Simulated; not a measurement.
# Monolayer ScHCl: surface electronic structure, part 2 of 4

Aim: the bands that angle-resolved photoemission would see on monolayer ScHCl, and the vacuum level.

DFT, LDA, plane-wave PAW, default files, scalar-relativistic.

So far. Step 2 (The crystal that the slab is cut from): The DOS rests on a finite mesh, so a small value at the Fermi level is uncertain. At the Fermi level the DOS is 1.30 states/eV a cell, and on the broadened curves Sc 3d holds 94 % of the total there.

## 3. Relaxing the atoms

System of this step: ScHCl. The cell holds 6 atoms: 2 Cl, 2 Sc and 2 H. Its edges and angles: a = 3.495 Å, b = 3.495 Å, c = 20.744 Å, α = 90.0°, β = 90.0°, γ = 120.0°. It derives from ScHCl. How the cell was made: sheets cut from a layered crystal; 1 sheet. Regions: L1, 1 atom (1 Cl); L2, 1 atom (1 Sc); L3, 1 atom (1 H); in, 2 atoms (1 H and 1 Sc); rest, 1 atom (1 Cl). Vacuum lies along c.

The cut or typed positions aren't at rest, and spectra shift with geometry, so the relaxation comes first. A dispersion term is on. Its parameters are those fitted for PBE, a rough choice beside LDA, which binds strongly by itself.

File input.yaml:

```yaml
crystal:
  lattice:
    - [3.495253366, 0.0, 0.0]
    - [-1.747626683, 3.026978208, 0.0]
    - [0.0, 0.0, 20.7437988004]
  atoms:
    - { symbol: Cl, position: [0.333333333, 0.666666667, 0.638446165] }
    - { symbol: Sc, position: [0.666666667, 0.333333333, 0.560478817] }
    - { symbol: H, position: [0.0, 0.0, 0.536009947] }
    - { symbol: H, position: [0.666666667, 0.333333333, 0.463990053] }
    - { symbol: Sc, position: [0.0, 0.0, 0.439521183] }
    - { symbol: Cl, position: [0.333333333, 0.666666667, 0.361553835] }
kpoints:
  mp_grid: { grid: [12, 12, 1] }
scf:
  occupations: { method: fermi_dirac, width: 0.05 }
  n_extra_bands: 8
hamiltonian:
  xc: lda
  pseudopotentials: { kind: paw }
  dispersion: d3bj
output:
  forces: true
  write_potential: true
  volumetric_format: []
relax:
  f_tol: 0.03
  max_steps: 45
  cell: { fix: [c, alpha, beta] }
```

The run is started by

```console
> dft run input.yaml --threads 2 --pin off --max-ram 4096MiB --backend cpu --events-out ev --progress --plain --runs-dir out
```

Numbers of over 12 decimals in the logs are rounded to 6 here.

The log of the run:

```text
Warning: the engine holds no damping parameters fitted to this dispersion correction and functional, so the run takes those fitted to pbe (hamiltonian.dispersion, under Limitations)
[...]
Crystal: 6 atoms, lattice volume = 219.471 Å³
Basis set: ecut = 420 eV, 4263 PW (Γ)
Bands: 27, of which v1, the nominal top of the filled ones, is band 19 counted from 1 (18 counted from 0)
Symmetry: 12 space group operations
[...]
k-points: 19 of 144
[...]
SCF iter   1: F=—  HF=-6307.290214 eV  |F-HF|=—  |Δ(HF+E_count)|=         —  Δρ=5.38e-3  dr2=7.06e-2  ethr=1.77e-3  ⟨swp⟩=6.9  Hψ=2588  notcnv=0  defer=2
[...]
SCF iter   7: F=-6307.273487 eV  HF=-6307.273487 eV  |F-HF|=1.25e-8  |Δ(HF+E_count)|=   1.75e-7  Δρ=2.90e-6  dr2=2.36e-8  ethr=2.63e-10  ⟨swp⟩=10.0  Hψ=3369  notcnv=0
SCF 1 converged in 7 iterations: F = -6307.273487 eV  dr2 = 2.36e-8
[...]
relax step   1: F+E_penalty+E_count = -6307.27348735 eV  Δ(F+E_penalty+E_count) = +0.000e0 eV  max|allowed force component| = 6.391e-1 eV/Å  Δτ_max = 0.0000 Å  P = -2.853 GPa  Ω = 219.471 Å³  fix = [c, alpha, beta]  reactions: c -2.342 GPa  (7 SCF iters, dr2 threshold 1.00e-7 eV, accepted)
Crystal: 6 atoms, lattice volume = 199.968 Å³
Basis set: ecut = 420 eV, 3945 PW (Γ)
[...]
iter 1 solved again at ethr=1.87e-3 eV; its pass at ethr=3.10e-3 eV (dr2=7.11e-1 eV) is discarded
[...]
SCF iter   7: F=-6307.309480 eV  HF=-6307.309480 eV  |F-HF|=4.69e-8  |Δ(HF+E_count)|=   2.83e-7  Δρ=6.60e-6  dr2=1.29e-7  ethr=1.58e-9  ⟨swp⟩=11.4  Hψ=3863  notcnv=0
SCF 2 converged in 7 iterations: F = -6307.309480 eV  dr2 = 1.29e-7
relax step   2: F+E_penalty+E_count = -6307.30947963 eV  Δ(F+E_penalty+E_count) = -3.599e-2 eV  max|allowed force component| = 1.176e0 eV/Å  Δτ_max = 0.1529 Å  P = +1.988 GPa  Ω = 199.968 Å³  energy of the carried Pulay correction = +2.104e-3 eV  fix = [c, alpha, beta]  reactions: c +2.796 GPa  (7 SCF iters, dr2 threshold 6.00e-7 eV, accepted)
Crystal: 6 atoms, lattice volume = 203.510 Å³
Basis set: ecut = 420 eV, 4017 PW (Γ)
[...]
SCF iter   6: F=-6307.472542 eV  HF=-6307.472542 eV  |F-HF|=4.47e-7  |Δ(HF+E_count)|=   2.57e-6  Δρ=1.87e-5  dr2=5.36e-7  ethr=1.58e-9  ⟨swp⟩=10.3  Hψ=4102  notcnv=0
SCF 3 converged in 6 iterations: F = -6307.472542 eV  dr2 = 5.36e-7
relax step   3: F+E_penalty+E_count = -6307.47254211 eV  Δ(F+E_penalty+E_count) = -1.631e-1 eV  max|allowed force component| = 1.012e-1 eV/Å  Δτ_max = 0.1220 Å  P = -0.257 GPa  Ω = 203.510 Å³  energy of the carried Pulay correction = +1.708e-3 eV  fix = [c, alpha, beta]  reactions: c -0.392 GPa  (6 SCF iters, dr2 threshold 6.00e-7 eV, accepted)
[...]
relax step   4: F+E_penalty+E_count = -6307.47482990 eV  Δ(F+E_penalty+E_count) = -2.288e-3 eV  max|allowed force component| = 2.154e-2 eV/Å  Δτ_max = 0.0229 Å  P = -0.024 GPa  Ω = 203.781 Å³  energy of the carried Pulay correction = +1.678e-3 eV  fix = [c, alpha, beta]  reactions: c +0.043 GPa  (5 SCF iters, dr2 threshold 6.00e-7 eV, accepted)
[...]
relax step   5: F+E_penalty+E_count = -6307.47501598 eV  Δ(F+E_penalty+E_count) = -1.861e-4 eV  max|allowed force component| = 3.710e-3 eV/Å  Δτ_max = 0.0034 Å  P = +0.004 GPa  Ω = 203.364 Å³  energy of the carried Pulay correction = +1.724e-3 eV  fix = [c, alpha, beta]  reactions: c +0.006 GPa  (5 SCF iters, dr2 threshold 8.15e-9 eV, accepted)
[...]
SCF iter   6: F=-6307.473585 eV  HF=-6307.473585 eV  |F-HF|=1.82e-12  |Δ(HF+E_count)|=  2.73e-12  Δρ=5.16e-8  dr2=3.52e-12  ethr=1.00e-12  ⟨swp⟩=8.9  Hψ=2623  notcnv=0
SCF 6 converged in 6 iterations: F = -6307.473585 eV  dr2 = 3.52e-12
relax step   6: F+E_penalty+E_count = -6307.47358541 eV  Δ(F+E_penalty+E_count) = +1.431e-3 eV  max|allowed force component| = 3.866e-3 eV/Å  Δτ_max = 0.0000 Å  P = -0.000 GPa  Ω = 203.364 Å³  fix = [c, alpha, beta]  reactions: c +0.004 GPa  stress off target by 2.18e-3 GPa on what of the cell is left free  SCF on the basis re-selected at this cell (its energy is not comparable with the rows above)  (6 SCF iters)
basis re-selected at this cell: Δ(F+E_penalty+E_count) = +1.431e-3 eV, ΔP = -0.005 GPa vs the last step (what re-selecting the basis moved, of the pressure what is left beyond the Pulay correction that the steps carried, after the strain that the cell walked since its last selection, with what the two solves' SCF thresholds leave and, on support functions, any second-order correction that the steps lacked; it is no m [...]
WARN: The output density's exchange-correlation potential varies sharply where the density is thin. Do not read a vacuum level from v_tot or v_xc, or from such a field of the output density. On a cell that repeats whose density bears no net charge and no dipole along the vacuum's axis use v_es (v_loc + v_h of the components); under efield.dipole_correction with no amplitude use v_es + v_field, which holds any externa [...]
SCF converged after 6 iterations
Free energy (F): -6307.473585 eV
[...]
Internal energy: -6307.464765 eV  (E = F + TS)
E sigma→0 (E₀):  -6307.469175 eV
Entropy (-TS):   -0.008820 eV (-1.470 meV/atom)
Fermi energy:    1.557631 eV
[...]
--- Forces (eV/Å), atoms counted from 1 ---
  atom   1  Cl     0.00000000     0.00000000     0.00167757
  atom   2  Sc     0.00000000    -0.00000000    -0.00037085
  atom   3  H     -0.00000000     0.00000000     0.00386598
  atom   4  H     -0.00000000    -0.00000000    -0.00386598
  atom   5  Sc    -0.00000000     0.00000000     0.00037085
  atom   6  Cl     0.00000000    -0.00000000    -0.00167757
  max |Σ_I F_I| component: 6.72e-18 eV/Å
--- Stress (GPa, compression-positive) ---
       -0.002177       0.000000       0.000000
       -0.000000      -0.002177       0.000000
        0.000000       0.000000       0.003732
  P = ⅓ Tr σ = -0.0002 GPa (-0.002 kbar)
--- Band table (eV; the first three rows and the last of 19) ---
  k-point 0: bands = [... 15 lower, -2.8721, -2.8721, -2.4222, 2.1076, 2.1076, 2.1143, 2.5983, 2.5983, ... 4 higher]
  k-point 1: bands = [... 15 lower, -2.9101, -2.8787, -2.3537, 1.8170, 2.1038, 2.1714, 2.5879, 2.6800, ... 4 higher]
  k-point 2: bands = [... 15 lower, -3.0156, -2.9994, -2.5066, 1.2679, 2.1632, 2.1893, 2.6518, 2.8976, ... 4 higher]
  k-point 18: bands = [... 15 lower, -4.0069, -3.8010, -3.8010, 0.0202, 2.9038, 2.9038, 3.3553, 3.7533, ... 4 higher]
--- Relaxed structure (5 steps of the walk, 5 accepted, 1 SCFs on fresh bases) ---
  F+E_penalty+E_count = -6307.47358541 eV   max|allowed force component| = 3.866e-3 eV/Å   (the final SCF, on the basis selected at the relaxed cell)
  cell:  # Å, volume = 203.3639 Å³
    - [3.364554, 0.0, 0]
    - [-1.682277, 2.913789, 0]
    - [0, 0, 20.7437988004]
  atoms:
    - { symbol: Cl, position: [0.333333, 0.666667, 0.636018] }
    - { symbol: Sc, position: [0.666667, 0.333333, 0.559775] }
    - { symbol: H, position: [0, 0, 0.534753] }
    - { symbol: H, position: [0.666667, 0.333333, 0.465247] }
    - { symbol: Sc, position: [0, 0, 0.440225] }
    - { symbol: Cl, position: [0.333333, 0.666667, 0.363982] }
```

Run time: 20 s. Hardware: 2 threads of Arm Neoverse V1, shared host; peak memory 0.48 GiB; 39 s of CPU time.

Relaxation path:

| step | energy less that of the first step (eV) | largest force component (eV/Å) | pressure (GPa) | volume (Å³) |
| --- | --- | --- | --- | --- |
| 1 | 0.0000 | 0.6391 | -2.85 | 219.47 |
| 2 | -0.0360 | 1.1764 | 1.99 | 199.97 |
| 3 | -0.1991 | 0.1012 | -0.26 | 203.51 |
| 4 | -0.2013 | 0.0215 | -0.02 | 203.78 |
| 5 | -0.2015 | 0.0037 | 0.00 | 203.36 |
| 6* | -0.2001 | 0.0039 | 0.00 | 203.36 |

Relaxation steps marked * repeat the geometry before them on a plane-wave basis chosen anew for their cell, so energy and pressure can jump there.

The run keeps the 12 symmetry operations that it works with, so distortions that break them were not tested.

| cell as run | before | after | change |
| --- | --- | --- | --- |
| a (Å) | 3.495 | 3.365 | -3.7 % |
| b (Å) | 3.495 | 3.365 | -3.7 % |

The atoms that moved most (Å, along periodic axes as changes of fractional coordinates times the final cell, across vacuum about the mean position):

| atom | dx | dy | dz | length |
| --- | --- | --- | --- | --- |
| Cl1 | 0.000 | 0.000 | -0.050 | 0.050 |
| Cl6 | 0.000 | 0.000 | 0.050 | 0.050 |
| H4 | 0.000 | 0.000 | 0.026 | 0.026 |
| H3 | 0.000 | 0.000 | -0.026 | 0.026 |
| Sc5 | 0.000 | 0.000 | 0.015 | 0.015 |
| Sc2 | 0.000 | 0.000 | -0.015 | 0.015 |

Final coordinates:

```xyz
6
Lattice="3.3646 0.0000 0.0000 -1.6823 2.9138 0.0000 0.0000 0.0000 20.7438" Properties=species:S:1:pos:R:3
Cl    0.0000    1.9425   13.1934
Sc    1.6823    0.9713   11.6119
H     0.0000    0.0000   11.0928
H     1.6823    0.9713    9.6510
Sc    0.0000    0.0000    9.1319
Cl    0.0000    1.9425    7.5504
```

This step gave:

| Property | Result |
| --- | --- |
| free energy | -6307.4736 eV |
| energy at zero smearing | -6307.4692 eV |
| smearing term TS | 0.008820 eV |
| Fermi energy | 1.558 eV |
| pressure | -2.07e-4 GPa |
| work function, upper face | 4.014 eV |
| work function, lower face | 4.014 eV |

The relaxation ends with a largest force component of 0.0039 eV/Å.

## 4. Layer-resolved bands, DOS and potential

The main run: bands along the zone's path, the projected DOS and the planar potential.

File input.yaml:

```yaml
crystal:
  lattice:
    - [3.3645540609, 0.0, 0.0]
    - [-1.6822770304, 2.9137892891, 0.0]
    - [0.0, 0.0, 20.7437988004]
  atoms:
    - { symbol: Cl, position: [0.3333333333, 0.6666666667, 0.6360182682] }
    - { symbol: Sc, position: [0.6666666667, 0.3333333333, 0.5597747361] }
    - { symbol: H, position: [0.0, 0.0, 0.5347533456] }
    - { symbol: H, position: [0.6666666667, 0.3333333333, 0.4652466544] }
    - { symbol: Sc, position: [0.0, 0.0, 0.4402252639] }
    - { symbol: Cl, position: [0.3333333333, 0.6666666667, 0.3639817318] }
kpoints:
  mp_grid: { grid: [12, 12, 1] }
scf:
  occupations: { method: fermi_dirac, width: 0.05 }
  n_extra_bands: 8
hamiltonian:
  xc: lda
  pseudopotentials: { kind: paw }
output:
  forces: true
  write_potential: true
  volumetric_format: []
  efg: { contact_densities: true }
  dos:
    projected: true
    de: 0.05
    e_range: [-30, 12]
    method: { smearing: { sigma: 0.15, scheme: gaussian } }
  eigenstates:
    kpoints:
      - [0.33333333, 0.33333333, 0.0]
      - [0.31666667, 0.31666667, 0.0]
      - [0.3, 0.3, 0.0]
      - [0.28333333, 0.28333333, 0.0]
      - [0.26666667, 0.26666667, 0.0]
      - [0.25, 0.25, 0.0]
      # [... 40 more points ...]
      - [0.36666667, 0.26666667, 0.0]
      - [0.35, 0.3, 0.0]
    e_range: [-8.0, 4.0]
    unfold:
      supercell_matrix: [[1, 0, 0], [0, 1, 0], [0, 0, 1]]
      layers:
        axis: 3
        edges: [0.168725, 0.430777, 0.569223, 0.569705, 0.831275]
```

The log of the run:

```text
[...]
Crystal: 6 atoms, lattice volume = 203.364 Å³
Basis set: ecut = 420 eV, 4017 PW (Γ)
Bands: 27, of which v1, the nominal top of the filled ones, is band 19 counted from 1 (18 counted from 0)
Symmetry: 12 space group operations
[...]
k-points: 19 of 144
[...]
SCF iter   1: F=—  HF=-6306.185647 eV  |F-HF|=—  |Δ(HF+E_count)|=         —  Δρ=5.77e-3  dr2=1.06e-1  ethr=1.77e-3  ⟨swp⟩=7.3  Hψ=2591  notcnv=0  defer=5
[...]
SCF iter   7: F=-6306.162230 eV  HF=-6306.162230 eV  |F-HF|=9.44e-9  |Δ(HF+E_count)|=   1.17e-7  Δρ=3.03e-6  dr2=1.67e-8  ethr=2.63e-10  ⟨swp⟩=15.8  Hψ=4011  notcnv=0
SCF 1 converged in 7 iterations: F = -6306.162230 eV  dr2 = 1.67e-8
[...]
NSCF: frozen V_eff on 48 k-points
[...]
SCF converged after 7 iterations
Free energy (F): -6306.162230 eV
[...]
Internal energy: -6306.153409 eV  (E = F + TS)
E sigma→0 (E₀):  -6306.157820 eV
Entropy (-TS):   -0.008821 eV (-1.470 meV/atom)
Fermi energy:    1.557620 eV
[...]
--- Forces (eV/Å), atoms counted from 1 ---
  atom   1  Cl    -0.00000000    -0.00000000     0.10224884
  atom   2  Sc    -0.00000000    -0.00000000     0.07807815
  atom   3  H     -0.00000000    -0.00000000     0.01503438
  atom   4  H      0.00000000     0.00000000    -0.01503438
  atom   5  Sc     0.00000000     0.00000000    -0.07807815
  atom   6  Cl     0.00000000     0.00000000    -0.10224884
  max |Σ_I F_I| component: 2.78e-17 eV/Å
[...]
atom   1  Cl V_zz =    +0.578364   η = 0.0000   by run symmetry: allowed
            electrostatic potential = -1768.634644 V   contact ρ = 23905.346275 e/Å³
  atom   2  Sc V_zz =    -0.610391   η = 0.0000   by run symmetry: allowed
            electrostatic potential = -2360.140116 V   contact ρ = 48230.766003 e/Å³
  atom   3  H  V_zz =    +0.075546   η = 0.0000   by run symmetry: allowed
            electrostatic potential = -34.844914 V   contact ρ = 2.902335 e/Å³
  atom   4  H  V_zz =    +0.075546   η = 0.0000   by run symmetry: allowed
            electrostatic potential = -34.844914 V   contact ρ = 2.902335 e/Å³
  atom   5  Sc V_zz =    -0.610391   η = 0.0000   by run symmetry: allowed
            electrostatic potential = -2360.140116 V   contact ρ = 48230.766003 e/Å³
  atom   6  Cl V_zz =    +0.578364   η = 0.0000   by run symmetry: allowed
            electrostatic potential = -1768.634644 V   contact ρ = 23905.346275 e/Å³
--- Band table (eV; the first three rows and the last of 19) ---
  k-point 0: bands = [... 15 lower, -2.8721, -2.8721, -2.4222, 2.1076, 2.1076, 2.1142, 2.5982, 2.5982, ... 4 higher]
  k-point 1: bands = [... 15 lower, -2.9101, -2.8788, -2.3538, 1.8170, 2.1038, 2.1714, 2.5879, 2.6800, ... 4 higher]
  k-point 2: bands = [... 15 lower, -3.0157, -2.9994, -2.5066, 1.2680, 2.1632, 2.1893, 2.6518, 2.8976, ... 4 higher]
  k-point 18: bands = [... 15 lower, -4.0069, -3.8010, -3.8010, 0.0203, 2.9038, 2.9038, 3.3553, 3.7533, ... 4 higher]
```

Elapsed: 10 s, on 2 threads; peak memory 0.5 GiB; 20 s of CPU time.

This step gave:

* free energy: -6306.1622 eV
* energy at zero smearing: -6306.1578 eV
* smearing term TS: 0.008821 eV
* DOS at the Fermi level: 1.103 states/eV/cell

A(k,E), total over k along the path and E. Zero: Fermi level.

Ten even steps from '_' (0.11 eV⁻¹) to '@' (5.11 eV⁻¹), each cell a mean:
```
**++--....::++==::::::::::::::::::--==**##++::::::--++******
++==------::::--++++============++++**++::..________..::==++
++++**++++======++++**************++--::......::::::::--==++
....::--==****##******######****++==--::::..........::--::..
__________....::--==++********==------::....______..::..____
________________..::::......::::....__....::::::::..________
______________..::..____________::::________________________
________....::..__________________..::..____________________
::::::::::..__________________________..::::........::::::::
____________________________________________........________
____________________________________________________________
____________________________________________________________
____________________________________________________________
________________..::::--::--::::..__________________________
____________..--==++**##%%##**++====::..____________________
__......::==**********##**##******##%%##++==----::........__
++++++******++--::--==------====::::--==**##%%%%%%%%**++++++
####%%%%**--::::==--..______..--==::....::==++++**%%@@@@####
==++**++==++++++::______________::==++======----------++++==
**==::::--------::..____________..--====::....____....::==**
--====--::....__..::::::....::::........::::::::::::--====--
____......::::..________..________..::::::----------::..____
```
Columns: k along the path (Å⁻¹) from 0 to 2.95; rows upwards: E (eV) from -7.7 to 2.44.

A(k,E), top over k along the path and E. Zero: Fermi level.

Ten even steps from '_' (0.03 eV⁻¹) to '@' (1.90 eV⁻¹), each cell a mean:
```
--::..____..::::..................::::----::..____..::------
::::............----::::::::::::::----::..____________..::::
--------::::::::::::--------------::..____________......::--
__....::::--------------------::::........__________......__
______________......::------::::........__________....______
__________________....________..________..........__________
____________________________________________________________
____________________________________________________________
____________________________________________________________
____________________________________________________________
____________________________________________________________
____________________________________________________________
____________________________________________________________
________________..::::::::::::::..__________________________
____________..--==++**%%@@%%##**==--::....__________________
______..::==**######%%%%%%%%%%##%%%%%%##**====----....______
----====**##++==--====------====::::--==**######%%##++==----
####%%@@##==::--++--..______..--++--....::--==++++##@@@@####
++****++++******::..____________::++**++====------::--++**++
%%++------==----::..____________..--====::....__......::++%%
========::....__..................____..----::::::--==++====
____..........______________________....::----====----....__
```
Columns: k along the path (Å⁻¹) from 0 to 2.95; rows upwards: E (eV) from -7.7 to 2.44.

A(k,E), middle over k along the path and E. Zero: Fermi level.

Values in eV⁻¹, 12 rows by 16 columns, each cell a mean:
```
1.75 1.04 0.82 1.19 1.21 0.95 0.83 0.88 1.05 1.47 1.92 1.19 0.57 0.82 1.46 1.84
1.25 1.53 1.74 1.81 1.78 2.00 2.13 2.07 1.89 1.47 0.88 0.68 0.65 0.65 0.85 1.18
0.17 0.24 0.38 0.67 1.12 1.68 1.84 1.81 1.39 1.01 0.71 0.49 0.39 0.52 0.45 0.18
0.11 0.12 0.17 0.40 0.67 0.35 0.20 0.24 0.57 0.58 0.27 0.29 0.34 0.21 0.12 0.11
0.65 0.66 0.65 0.45 0.14 0.08 0.07 0.07 0.10 0.27 0.59 0.59 0.51 0.54 0.61 0.65
0.18 0.15 0.10 0.07 0.05 0.05 0.05 0.05 0.05 0.06 0.09 0.17 0.26 0.24 0.20 0.18
0.05 0.05 0.05 0.05 0.06 0.08 0.08 0.08 0.07 0.06 0.05 0.06 0.06 0.06 0.06 0.06
0.07 0.07 0.09 0.17 0.41 0.47 0.51 0.48 0.45 0.28 0.11 0.08 0.08 0.07 0.07 0.07
0.41 0.50 0.74 0.74 0.44 0.39 0.44 0.43 0.38 0.63 0.83 0.67 0.52 0.49 0.45 0.41
1.23 1.11 0.61 0.25 0.25 0.22 0.14 0.18 0.25 0.19 0.36 0.85 1.18 1.24 1.27 1.23
0.44 0.33 0.38 0.44 0.32 0.13 0.08 0.10 0.22 0.41 0.42 0.31 0.22 0.21 0.26 0.43
0.18 0.30 0.45 0.53 0.27 0.27 0.31 0.30 0.23 0.41 0.49 0.35 0.27 0.27 0.26 0.18
```
Columns: k along the path (Å⁻¹) from 0 to 2.95; rows upwards: E (eV) from -7.7 to 2.44.

[end of part 2 of 4]

[Logs are printed without paths, hosts, clocks, repeated set-up lines and the standing remarks that a program may print on its own settings, such as how far it seeks lower states.]

[Hosts, paths, dates, database ids (printed as entryN), source tags and the programs' standing remarks are cut or masked in the printed files.]

[Maps of the electrostatic potential energy from the program leave out the sawtooth potential of an applied field or a dipole correction, so their vacuum need not be flat; work functions include it.]
